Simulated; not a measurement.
**V_C (−1) in a 54-atom cell of SiC (F-43m)**

One charge state (−1) of a vacancy in SiC (F-43m), run in a cell of 54 host atoms with 1 C taken out.

Program: an electronic-structure code. Level of theory: plane-wave PAW DFT, r2SCAN; relaxation and single points of a defect supercell at fixed charge in a uniform background. Results are calculated unless marked as measured.

### Step 1. The starting structure

The cell holds 53 atoms: 27 Si and 26 C. Its edges and angles: a = 8.964 Å, b = 8.964 Å, c = 8.964 Å, α = 60.0°, β = 60.0°, γ = 60.0°. It derives from SiC (space group F-43m). Nearest the centre at fractional (0.417, 0.417, 0.417): Si44 at 1.83 Å, Si32 at 1.83 Å, Si28 at 1.83 Å, Si27 at 1.83 Å, C26 at 2.99 Å, C24 at 2.99 Å, C22 at 2.99 Å, C31 at 2.99 Å. The cell carries charge −1.

The host's dielectric constants go in as inputs: 7.06 for the electrons alone, 10.43 with the ions, computed on the host (DFPT, PBEsol, on the r2SCAN cell), and a cell off the functional's own equilibrium shifts the ionic part.

The relaxed host is scaled by −3.0 % along all axes; the dielectric constants are those of the unstrained host.

The cell's shortest repeat is 9.0 Å.

Spin is on, and the cell's moment is fixed at 1 μB.

### Step 2. Relaxation, r2SCAN

Random displacements of about 0.05 Å break the site symmetry at the start, so that the relaxation can reach a distorted minimum if there is one. Forces are taken on a 2×2×2 shifted mesh. The cell holds 1 electron more than the neutral one, with a uniform background that keeps it neutral on the whole. The electron count is odd, so at least one spin is unpaired; this run locks the moment at 1 μB.

qm1_M1.relax/input.yaml reads:

```yaml
crystal:
  lattice:
    - [0.0, 6.33884207, 6.33884207]
    - [6.33884207, 0.0, 6.33884207]
    - [6.33884207, 6.33884207, 0.0]
  atoms:
    - { symbol: Si, position: [0.0, 0.0, 0.0] }
    - { symbol: C, position: [0.08333333, 0.08333333, 0.08333333] }
    - { symbol: Si, position: [0.0, 0.0, 0.33333333] }
    - { symbol: C, position: [0.08333333, 0.08333333, 0.41666667] }
    - { symbol: Si, position: [0.0, 0.0, 0.66666667] }
    - { symbol: C, position: [0.08333333, 0.08333333, 0.75] }
    - { symbol: Si, position: [0.0, 0.33333333, 0.0] }
    - { symbol: C, position: [0.08333333, 0.41666667, 0.08333333] }
    - { symbol: Si, position: [0.0, 0.33333333, 0.33333333] }
    - { symbol: C, position: [0.08333333, 0.41666667, 0.41666667] }
    - { symbol: Si, position: [0.0, 0.33333333, 0.66666667] }
    - { symbol: C, position: [0.08333333, 0.41666667, 0.75] }
    - { symbol: Si, position: [0.0, 0.66666667, 0.0] }
    - { symbol: C, position: [0.08333333, 0.75, 0.08333333] }
    - { symbol: Si, position: [0.0, 0.66666667, 0.33333333] }
    - { symbol: C, position: [0.08333333, 0.75, 0.41666667] }
    - { symbol: Si, position: [0.0, 0.66666667, 0.66666667] }
    - { symbol: C, position: [0.08333333, 0.75, 0.75] }
    - { symbol: Si, position: [0.33333333, 0.0, 0.0] }
    - { symbol: C, position: [0.41666667, 0.08333333, 0.08333333] }
    - { symbol: Si, position: [0.33333333, 0.0, 0.33333333] }
    - { symbol: C, position: [0.41666667, 0.08333333, 0.41666667] }
    - { symbol: Si, position: [0.33333333, 0.0, 0.66666667] }
    - { symbol: C, position: [0.41666667, 0.08333333, 0.75] }
    - { symbol: Si, position: [0.33333333, 0.33333333, 0.0] }
    - { symbol: C, position: [0.41666667, 0.41666667, 0.08333333] }
    - { symbol: Si, position: [0.33333333, 0.33333333, 0.33333333] }
    - { symbol: Si, position: [0.33333333, 0.33333333, 0.66666667] }
    - { symbol: C, position: [0.41666667, 0.41666667, 0.75] }
    - { symbol: Si, position: [0.33333333, 0.66666667, 0.0] }
    - { symbol: C, position: [0.41666667, 0.75, 0.08333333] }
    - { symbol: Si, position: [0.33333333, 0.66666667, 0.33333333] }
    - { symbol: C, position: [0.41666667, 0.75, 0.41666667] }
    - { symbol: Si, position: [0.33333333, 0.66666667, 0.66666667] }
    - { symbol: C, position: [0.41666667, 0.75, 0.75] }
    - { symbol: Si, position: [0.66666667, 0.0, 0.0] }
    - { symbol: C, position: [0.75, 0.08333333, 0.08333333] }
    - { symbol: Si, position: [0.66666667, 0.0, 0.33333333] }
    - { symbol: C, position: [0.75, 0.08333333, 0.41666667] }
    - { symbol: Si, position: [0.66666667, 0.0, 0.66666667] }
    - { symbol: C, position: [0.75, 0.08333333, 0.75] }
    - { symbol: Si, position: [0.66666667, 0.33333333, 0.0] }
    - { symbol: C, position: [0.75, 0.41666667, 0.08333333] }
    - { symbol: Si, position: [0.66666667, 0.33333333, 0.33333333] }
    - { symbol: C, position: [0.75, 0.41666667, 0.41666667] }
    - { symbol: Si, position: [0.66666667, 0.33333333, 0.66666667] }
    - { symbol: C, position: [0.75, 0.41666667, 0.75] }
    - { symbol: Si, position: [0.66666667, 0.66666667, 0.0] }
    - { symbol: C, position: [0.75, 0.75, 0.08333333] }
    - { symbol: Si, position: [0.66666667, 0.66666667, 0.33333333] }
    - { symbol: C, position: [0.75, 0.75, 0.41666667] }
    - { symbol: Si, position: [0.66666667, 0.66666667, 0.66666667] }
    - { symbol: C, position: [0.75, 0.75, 0.75] }
  host:
    repeats: [3, 3, 3]
    atoms:
      - { symbol: Si, position: [0.0, 0.0, 0.0] }
      - { symbol: C, position: [0.25, 0.25, 0.25] }
total_charge: -1
basis:
  ecutwfc: 500
  xc_grid: 2
hamiltonian:
  xc: r2scan
  pseudopotentials: { kind: paw, paw: { folder: soft_1 } }
kpoints:
  mp_grid: { grid: [2, 2, 2], shift: [0.5, 0.5, 0.5] }
magnetization:
  spin_polarized: true
  initial_magnetization: 1
  spin_locking: { lock_magnetization: hard }
scf:
  occupations: { method: fixed }
  max_iter: 60
output:
  forces: true
  charged_corrections:
    epsilon: 7.06
    static_epsilon: 10.43
    defect_position: [0.416667, 0.416667, 0.416667]
relax:
  f_tol: 0.02
  max_steps: 80
  random_displacement: { amplitude: 0.05, seed: 108 }
checkpoint:
  write: "../qm1_M1.relax.run"
  compress: false
  write_wavefunctions: true
  write_every: 100000
```

Started as:

```
> dft run input.yaml --threads 4 --pin off --max-ram 7536MiB --backend cpu --events-out ev --progress --plain --runs-dir out
```

Numbers of over 12 decimals in the logs are rounded to 6 here.

The log of the run:

```text
[... repeated set-up lines and file paths are left out, and long positions are rounded to six places ...]
Warning: This run holds its total moment fixed (magnetization.spin_locking.lock_magnetization: hard) and mixes its density by anderson or broyden (scf.mixing.algorithm, typed or taken by auto). [...]
Engine: dft, x86_64-unknown-linux-gnu
Pseudopotentials: kind: paw
Pseudopotential: Si, paw, valence charge 4, recommended cutoff 500 eV (meta_gga), soft_1/Si.paw
Pseudopotential: C, paw, valence charge 4, recommended cutoff 500 eV (meta_gga), soft_1/C.paw
Functional definition: r2SCAN
  parameter k0 = 0.174
  parameter k1 = 0.065
  parameter a1 = 4.9479
  exchange = r2scan_x(k0 = k0, k1 = k1, a1 = a1)
  correlation = r2scan_c
Crystal: 53 atoms, lattice volume = 509.401 Å³
Basis set: ecut = 500 eV, 12939 PW (Γ), exchange–correlation on 144×144×144 points (8 copies of the dense FFT grid, shifted against one another)
Bands: 160, of which v1, the nominal top of the filled ones, is band 107 counted from 1 (106 counted from 0)
Symmetry: 1 space group operations
k-points: 4 of 8 (time reversal used)
Non-local potential: Si, projectors of the file, l = 0: 2, l = 1: 2, l = 2: 1
Non-local potential: C, projectors of the file, l = 0: 2, l = 1: 2, l = 2: 1
PAW form: soft (Blöchl's): semilocal exchange-correlation on the pseudo side does not see the compensation charge
PAW frozen core: Si, regenerated for the run's functional (the file was generated under x = pbe(κ = 0.804, μ = 0.219515), c = pbe(β = 0.066725))
PAW frozen core: C, regenerated for the run's functional (the file was generated under x = pbe(κ = 0.804, μ = 0.219515), c = pbe(β = 0.066725))
PAW one-centre angular grid: Si, 302 points (default); XC on 160 Gauss nodes
PAW one-centre angular grid: C, 302 points (default); XC on 219 of its mesh's 2255 points in the sphere
Initial density: superposition of atomic densities (chi_scale 0.1, normalization cell)
Starting moments: Σ|m| = 1 μB on 53 of 53 sites
Initial wavefunctions: pseudopotential atomic-orbital guess
Functional: x = r2scan, c = r2scan; τ floored in thin density (d = 2e-4 eV/Å³)
SCF iter   1: F=—  HF=-23830.684257 eV  |F-HF|=—  |Δ(HF+E_count)|=         —  Δρ=7.91e-2 (↑7.79e-2 ↓7.91e-2)  dr2=1.53e2  dr2_τ=4.37e0  dr2_m=1.19e-2  M=1.000 μB ∫|m|=1.000 μB  β_m=1.20  ethr=3.10e-3  ⟨swp⟩=5.0  Hψ=4494  notcnv=0  defer=404
preconditioner: auto → Resta (q_TF=auto, 2.359 Å⁻¹)  ε∞=3.8  [insulator: Δε(μ)=0.104 eV  Ē_g=14.384 eV  n_scr=112 (ndim 8)  ℏωp=24.0 eV  f_vac=0.000  ε∞_Penn≈3.8]
spin=Collinear: Resta preconditioning applied to the charge; magnetization (m = ρ↑ − ρ↓) channel mixes plain (no charge-response kernel on spin).
SCF iter   2: F=—  HF=-23801.087145 eV  |F-HF|=—  |Δ(HF+E_count)|=    2.96e1  Δρ=4.61e-2 (↑4.60e-2 ↓4.61e-2)  dr2=5.02e1  dr2_τ=2.06e-1  dr2_m=8.45e-4  M=1.000 μB ∫|m|=1.024 μB  β_m=1.20  ethr=3.10e-3  ⟨swp⟩=3.0  Hψ=2269  notcnv=0  defer=404  κ⁻¹=1.0e0(r=1)
SCF iter   3: F=—  HF=-23790.632781 eV  |F-HF|=—  |Δ(HF+E_count)|=    1.05e1  Δρ=1.67e-2 (↑1.67e-2 ↓1.67e-2)  dr2=4.23e0  dr2_τ=1.84e-2  dr2_m=9.59e-4  M=1.000 μB ∫|m|=1.054 μB  β_m=1.20  ethr=3.10e-3  ⟨swp⟩=3.0  Hψ=2263  notcnv=0  defer=404  κ⁻¹=6.3e-2(r=2)
SCF iter   4: F=—  HF=-23790.955661 eV  |F-HF|=—  |Δ(HF+E_count)|=   3.23e-1  Δρ=1.08e-2 (↑1.08e-2 ↓1.08e-2)  dr2=1.43e0  dr2_τ=7.66e-3  dr2_m=1.58e-4  M=1.000 μB ∫|m|=1.071 μB  β_m=1.20  ethr=1.98e-3  ⟨swp⟩=3.0  Hψ=2013  notcnv=0  defer=412  κ⁻¹=4.6e-3(r=3)
SCF iter   5: F=—  HF=-23791.231537 eV  |F-HF|=—  |Δ(HF+E_count)|=   2.76e-1  Δρ=2.24e-3 (↑2.24e-3 ↓2.17e-3)  dr2=1.10e-1  dr2_τ=5.34e-4  dr2_m=4.18e-4  M=1.000 μB ∫|m|=1.103 μB  β_m=1.20  ethr=6.73e-4  ⟨swp⟩=3.8  Hψ=1753  notcnv=0  defer=412  κ⁻¹=9.8e-5(r=4)
SCF iter   6: F=—  HF=-23791.234334 eV  |F-HF|=—  |Δ(HF+E_count)|=   2.80e-3  Δρ=1.08e-3 (↑1.08e-3 ↓1.06e-3)  dr2=2.54e-2  dr2_τ=3.20e-4  dr2_m=1.93e-4  M=1.000 μB ∫|m|=1.073 μB  β_m=1.20  ethr=5.19e-5  ⟨swp⟩=3.1  Hψ=1910  notcnv=0  defer=412  κ⁻¹=6.1e-5(r=5)
SCF iter   7: F=—  HF=-23791.237199 eV  |F-HF|=—  |Δ(HF+E_count)|=   2.87e-3  Δρ=4.47e-4 (↑4.47e-4 ↓4.45e-4)  dr2=2.82e-3  dr2_τ=1.39e-5  dr2_m=2.46e-5  M=1.000 μB ∫|m|=1.076 μB  β_m=1.20  ethr=1.19e-5  ⟨swp⟩=3.9  Hψ=1728  notcnv=0  defer=412  κ⁻¹=5.4e-6(r=6)
SCF iter   8: F=—  HF=-23791.238168 eV  |F-HF|=—  |Δ(HF+E_count)|=   9.69e-4  Δρ=1.81e-4 (↑1.81e-4 ↓1.77e-4)  dr2=5.98e-4  dr2_τ=2.54e-6  dr2_m=5.34e-6  M=1.000 μB ∫|m|=1.076 μB  β_m=1.20  ethr=1.32e-6  ⟨swp⟩=2.2  Hψ=1714  notcnv=0  defer=412  κ⁻¹=1.6e-6(r=7)
SCF iter   9: F=—  HF=-23791.238339 eV  |F-HF|=—  |Δ(HF+E_count)|=   1.71e-4  Δρ=5.50e-5 (↑5.30e-5 ↓5.50e-5)  dr2=4.29e-5  dr2_τ=2.60e-7  dr2_m=2.17e-6  M=1.000 μB ∫|m|=1.077 μB  β_m=1.20  ethr=2.81e-7  ⟨swp⟩=2.0  Hψ=1781  notcnv=0  defer=412  κ⁻¹=3.4e-7(r=8)
SCF iter  10: F=—  HF=-23791.238390 eV  |F-HF|=—  |Δ(HF+E_count)|=   5.08e-5  Δρ=2.72e-5 (↑2.54e-5 ↓2.72e-5)  dr2=5.97e-6  dr2_τ=4.11e-8  dr2_m=1.59e-6  M=1.000 μB ∫|m|=1.076 μB  β_m=1.20  ethr=4.69e-9  ⟨swp⟩=6.0  Hψ=4419  notcnv=0  κ⁻¹=1.3e-7(r=8)
SCF iter  11: F=—  HF=-23791.238421 eV  |F-HF|=—  |Δ(HF+E_count)|=   3.17e-5  Δρ=2.35e-5 (↑2.07e-5 ↓2.35e-5)  dr2=2.19e-6  dr2_τ=2.39e-8  dr2_m=1.66e-6  M=1.000 μB ∫|m|=1.077 μB  β_m=1.20  ethr=2.80e-9  ⟨swp⟩=5.5  Hψ=3868  notcnv=0  κ⁻¹=3.9e-7(r=8)
SCF iter  12: F=—  HF=-23791.238463 eV  |F-HF|=—  |Δ(HF+E_count)|=   4.18e-5  Δρ=2.41e-5 (↑2.09e-5 ↓2.41e-5)  dr2=1.38e-6  dr2_τ=2.21e-8  dr2_m=2.02e-6  M=1.000 μB ∫|m|=1.078 μB  β_m=1.20  ethr=1.03e-9  ⟨swp⟩=5.8  Hψ=3965  notcnv=0  κ⁻¹=1.1e-7(r=8)
SCF iter  13: F=—  HF=-23791.238489 eV  |F-HF|=—  |Δ(HF+E_count)|=   2.63e-5  Δρ=2.53e-5 (↑2.16e-5 ↓2.53e-5)  dr2=1.32e-6  dr2_τ=2.36e-8  dr2_m=2.26e-6  M=1.000 μB ∫|m|=1.079 μB  β_m=1.20  ethr=6.50e-10  ⟨swp⟩=5.0  Hψ=3672  notcnv=0  κ⁻¹=3.7e-2(r=7)
SCF iter  14: F=—  HF=-23791.238946 eV  |F-HF|=—  |Δ(HF+E_count)|=   4.56e-4  Δρ=5.09e-5 (↑4.22e-5 ↓5.09e-5)  dr2=8.94e-6  dr2_τ=2.53e-7  dr2_m=8.62e-6  M=1.000 μB ∫|m|=1.094 μB  β_m=1.20  ethr=6.18e-10  ⟨swp⟩=7.6  Hψ=5456  notcnv=0  κ⁻¹=8.7e-2(r=7)
SCF iter  15: F=—  HF=-23791.240332 eV  |F-HF|=—  |Δ(HF+E_count)|=   1.39e-3  Δρ=1.20e-4 (↑8.87e-5 ↓1.20e-4)  dr2=2.78e-4  dr2_τ=1.05e-6  dr2_m=2.70e-5  M=1.000 μB ∫|m|=1.152 μB  β_m=1.20  ethr=6.18e-10  ⟨swp⟩=8.0  Hψ=6213  notcnv=0  κ⁻¹=2.2e-3(r=7)
SCF iter  16: F=—  HF=-23791.242303 eV  |F-HF|=—  |Δ(HF+E_count)|=   1.97e-3  Δρ=3.07e-4 (↑2.64e-4 ↓3.07e-4)  dr2=3.75e-3  dr2_τ=1.26e-5  dr2_m=1.03e-4  M=1.000 μB ∫|m|=1.335 μB  β_m=1.20  ethr=6.18e-10  ⟨swp⟩=7.6  Hψ=5631  notcnv=0  defer=412
Mixer restart at iter 16: flushing history
[...]
SCF iter   3: F=—  HF=-23793.540122 eV  |F-HF|=—  |Δ(HF+E_count)|=   7.59e-4  Δρ=2.15e-4 (↑2.15e-4 ↓2.14e-4)  dr2=8.16e-4  dr2_τ=1.49e-6  dr2_m=4.06e-6  M=1.000 μB ∫|m|=1.995 μB  β_m=1.20  ethr=2.07e-6  ⟨swp⟩=2.8  Hψ=1574  notcnv=0  defer=412  κ⁻¹=2.1e-1(r=2)
SCF iter   4: F=—  HF=-23793.540154 eV  |F-HF|=—  |Δ(HF+E_count)|=   3.24e-5  Δρ=8.79e-5 (↑8.79e-5 ↓8.79e-5)  dr2=1.23e-4  dr2_τ=3.65e-7  dr2_m=3.54e-6  M=1.000 μB ∫|m|=1.997 μB  β_m=1.20  ethr=3.83e-7  ⟨swp⟩=2.0  Hψ=1570  notcnv=0  defer=411  κ⁻¹=1.0e-2(r=3)
SCF iter   5: F=—  HF=-23793.540202 eV  |F-HF|=—  |Δ(HF+E_count)|=   4.79e-5  Δρ=3.34e-5 (↑2.85e-5 ↓3.34e-5)  dr2=1.34e-5  dr2_τ=5.59e-8  dr2_m=5.35e-7  M=1.000 μB ∫|m|=1.992 μB  β_m=1.20  ethr=5.79e-8  ⟨swp⟩=3.0  Hψ=1782  notcnv=0  defer=389  κ⁻¹=9.6e-4(r=4)
SCF iter   6: F=—  HF=-23793.540485 eV  |F-HF|=—  |Δ(HF+E_count)|=   2.83e-4  Δρ=1.67e-5 (↑1.45e-5 ↓1.67e-5)  dr2=2.89e-6  dr2_τ=1.28e-8  dr2_m=9.59e-8  M=1.000 μB ∫|m|=1.993 μB  β_m=1.20  ethr=6.28e-9  ⟨swp⟩=3.0  Hψ=1679  notcnv=0  defer=374  κ⁻¹=5.5e-4(r=5)
SCF iter   7: F=—  HF=-23793.540487 eV  |F-HF|=—  |Δ(HF+E_count)|=   1.60e-6  Δρ=7.15e-6 (↑7.15e-6 ↓7.14e-6)  dr2=7.04e-7  dr2_τ=2.83e-9  dr2_m=9.47e-9  M=1.000 μB ∫|m|=1.993 μB  β_m=1.20  ethr=1.36e-9  ⟨swp⟩=2.6  Hψ=1743  notcnv=0  defer=374  κ⁻¹=8.1e-5(r=6)
SCF iter   8: F=—  HF=-23793.540487 eV  |F-HF|=—  |Δ(HF+E_count)|=   2.70e-7  Δρ=2.67e-6 (↑2.63e-6 ↓2.67e-6)  dr2=9.29e-8  dr2_τ=5.21e-10  dr2_m=3.01e-9  M=1.000 μB ∫|m|=1.993 μB  β_m=1.20  ethr=4.69e-11  ⟨swp⟩=3.6  Hψ=4569  notcnv=0  κ⁻¹=1.9e-5(r=7)
SCF iter   9: F=-23793.540487 eV  HF=-23793.540487 eV  |F-HF|=6.45e-9  |Δ(HF+E_count)|=   6.01e-8  Δρ=9.79e-7 (↑9.79e-7 ↓9.50e-7)  dr2=1.37e-8  dr2_τ=6.08e-11  dr2_m=3.55e-10  M=1.000 μB ∫|m|=1.993 μB  ethr=4.36e-11  ⟨swp⟩=4.2  Hψ=3659  notcnv=0
SCF 8 converged in 9 iterations: F = -23793.540487 eV  dr2 = 1.37e-8
relax step   8: F+E_penalty+E_count = -23793.54048740 eV  Δ(F+E_penalty+E_count) = -9.253e-4 eV  max|allowed force component| = 1.415e-2 eV/Å  Δτ_max = 0.0151 Å  (9 SCF iters, accepted)
NSCF: frozen V_eff on 4 k-points
the band table was solved once a step of the walk had ended and its energy, with any forces and stress, was formed, with the checks that follow a solve (7688 applications of the Hamiltonian). They found nothing against the state; [...]
iter 1 solved again at ethr=6.45e-12 eV; its pass at ethr=3.10e-3 eV (dr2=1.37e-8 eV) is discarded
SCF iter   1: F=—  HF=-23793.540487 eV  |F-HF|=—  |Δ(HF+E_count)|=         —  Δρ=9.79e-7 (↑9.79e-7 ↓9.50e-7)  dr2=1.37e-8  dr2_τ=6.08e-11  dr2_m=3.55e-10  M=1.000 μB ∫|m|=1.993 μB  β_m=1.20  ethr=6.45e-12  ⟨swp⟩=1.0  Hψ=3552  notcnv=0
SCF iter   2: F=-23793.540487 eV  HF=-23793.540487 eV  |F-HF|=4.11e-9  |Δ(HF+E_count)|=   5.53e-9  Δρ=7.17e-7 (↑7.17e-7 ↓6.91e-7)  dr2=7.29e-9  dr2_τ=2.95e-11  dr2_m=5.52e-11  M=1.000 μB ∫|m|=1.993 μB  ethr=6.45e-12  ⟨swp⟩=3.1  Hψ=2807  notcnv=0
SCF 9 converged in 2 iterations: F = -23793.540487 eV  dr2 = 7.29e-9
NSCF: frozen V_eff on 4 k-points
the band table was solved once a step of the walk had ended and its energy, with any forces and stress, was formed, with the checks that follow a solve (4855 applications of the Hamiltonian). They found nothing against the state; [...]
SCF converged after 2 iterations
Stability not checked: this state was not tested for a lower state beside it, because the mixer in use, unlike msr1, does not test its closes by its own steps (another_mixer; see scf.mixing.algorithm and scf.lower_state_search)
Magnetization: 1.0000 μB (107.0000 up, 106.0000 down)
Absolute magnetization: 1.9998 μB (∫|ρ↑−ρ↓|, with the PAW one-centre terms)
Spin contamination: 0.6783 ħ² per cell (⟨S²⟩ above its minimum at these occupations)
Per-site moments (μB) at R_I (Å): [(-1.2247801685530254e-5, 0.754640), (-0.000177666, 0.754301), (0.00813684, 0.753799), [... 50 left out ...]
Free energy (F): -23793.540487 eV
Harris-Foulkes:  -23793.540487 eV  (|F-HF|=4.11e-9)
Internal energy: -23793.540487 eV  (E = F + TS)
E sigma→0 (E₀):  -23793.540487 eV
Fermi energy:    12.469764 (↑ 12.469764, ↓ 12.404061) eV
--- Per-component energies (eV) ---
  E_band       = 866.156170
  E_kinetic    = 3663.574098
  E_local      = -2399.865021  (includes V_loc(G=0)·N_el)
  E_nonlocal   = 1195.431439
  E_hartree    = 852.063961
  E_xc         = -2743.584152
  E_vxc        = -3187.984237  (∫ρ·V_xc dr)
  E_paw        = -16647.073306  (= ΣΔE_a)
  E_vpaw       = -256.690170  (= ΣTr[D̂ρ^β])
  E_aug_tail   = 0.000377  (compensation charges beyond the density's cutoff)
  E_vtau       = 147.561862  (kinetic-family band-sum trace: ∫τ·v_τ [+ j·A + Jᵃ·Aᵃ] dr)
  E_ewald      = -7711.380069
  E_core_change = -2.707815  (= ΣΔE_core)
  E_smearing   = -0.000000  (= −TS)
  E_closure    = 0.000000  (closes the sum)
  E_deformation_potential = -19.567858  (in the stress; not in F)
  Σ components = -23793.540487   (vs F -23793.540487, Δ=0.00e0)
--- Forces (eV/Å), atoms counted from 1 ---
  atom   1  Si    -0.00194817    -0.00018633    -0.00062069
  atom   2  C      0.00227344     0.00012101     0.00137432
  [... 13 atoms left out ...]
  atom  16  C      0.00352982     0.00176233    -0.00181258
  [... 7 atoms left out ...]
  atom  24  C     -0.00119045     0.01426217    -0.00177988
  [... 2 atoms left out ...]
  atom  27  Si     0.00014648    -0.00113294    -0.01173463
  atom  28  Si    -0.00140311    -0.00255169    -0.00196667
  atom  29  C      0.00333337     0.00594625     0.00390466
  [... 1 atom left out ...]
  atom  31  C      0.00186433     0.00022036    -0.00266161
  atom  32  Si    -0.00511781     0.00275988     0.00971905
  atom  33  C      0.00572338    -0.00026168     0.00503316
  [... 10 atoms left out ...]
  atom  44  Si     0.00463292     0.00048641     0.00843912
  atom  45  C     -0.00079642     0.00265616     0.00006224
  [... 8 atoms left out ...]
  max |Σ_I F_I| component: 6.03e-3 eV/Å
--- Charged-cell corrections in eV (Makov–Payne, q = -1.000 e, ε = 10.430) ---
  F (periodic)     = -23793.540487  (uncorrected; the corrections below are reported, never added to it)
  E_corr1          = +0.249646  (monopole, q²α_M/2εL)
  F Makov-Payne    = -23793.290842  (F + E_corr1; no measured alignment; for a localised charge, not one spread in a band: unchecked)
  no potential alignment in this run, which stands beside a crystal: run the host's input off dft write-host-input, and read the two finished runs by dft place-levels (neither reads a slab, a wire or a sheet, whose cell leaves a vacuum)
--- Band table (eV; the first three rows and the last of 8) ---
  k-point 0 ↑: bands = ["-6.3298", "-5.1554", "-4.4390", "-4.4356", [... 152 left out ...] "19.4872", "19.5628", "19.5748", "19.9449"]
  k-point 1 ↑: bands = ["-5.9399", "-5.5387", "-5.1504", "-4.7977", [... 152 left out ...] "19.6527", "19.6707", "19.7267", "19.7630"]
  [... further k-points left out ...]
--- Relaxed structure (8 steps of the walk, 7 accepted, 0 SCFs on fresh bases) ---
  F+E_penalty+E_count = -23793.54048740 eV   max|allowed force component| = 1.415e-2 eV/Å
  atoms:
    - { symbol: Si, position: [-0.000326, 0.000608, -0.000490] }
    - { symbol: C, position: [0.083075, 0.083963, 0.082695] }
    [... 13 atoms left out ...]
    - { symbol: C, position: [0.081970, 0.751078, 0.416611] }
    [... 7 atoms left out ...]
    - { symbol: C, position: [0.416564, 0.085781, 0.747875] }
    [... 2 atoms left out ...]
    - { symbol: Si, position: [0.339017, 0.340049, 0.337596] }
    - { symbol: Si, position: [0.340798, 0.341781, 0.645799] }
    - { symbol: C, position: [0.416441, 0.417393, 0.748913] }
    [... 1 atom left out ...]
    - { symbol: C, position: [0.415524, 0.749079, 0.085183] }
    - { symbol: Si, position: [0.335631, 0.650127, 0.341226] }
    - { symbol: C, position: [0.415475, 0.749959, 0.416512] }
    [... 10 atoms left out ...]
    - { symbol: Si, position: [0.649282, 0.336567, 0.341192] }
    - { symbol: C, position: [0.749082, 0.416415, 0.416514] }
    [... 8 atoms left out ...]
```

Wall time 3.3 min (4 threads of Intel Xeon 6975P-C (Granite Rapids), shared host); peak memory 3 GiB.

[end of part 1 of 2]

[Logs are printed without paths, hosts, clocks, repeated set-up lines and the standing remarks that a program may print on its own settings, such as how far it seeks lower states.]

[Hosts, paths, dates, database ids (printed as entryN), source tags and the programs' standing remarks are cut or masked in the printed files.]

[A defect's name tells the site on which it was built; relaxed atoms can leave that site.]

[For some hosts the program warned that the k-mesh of the response run may be too coarse for force constants and the static dielectric constant; such warnings are not shown here.]
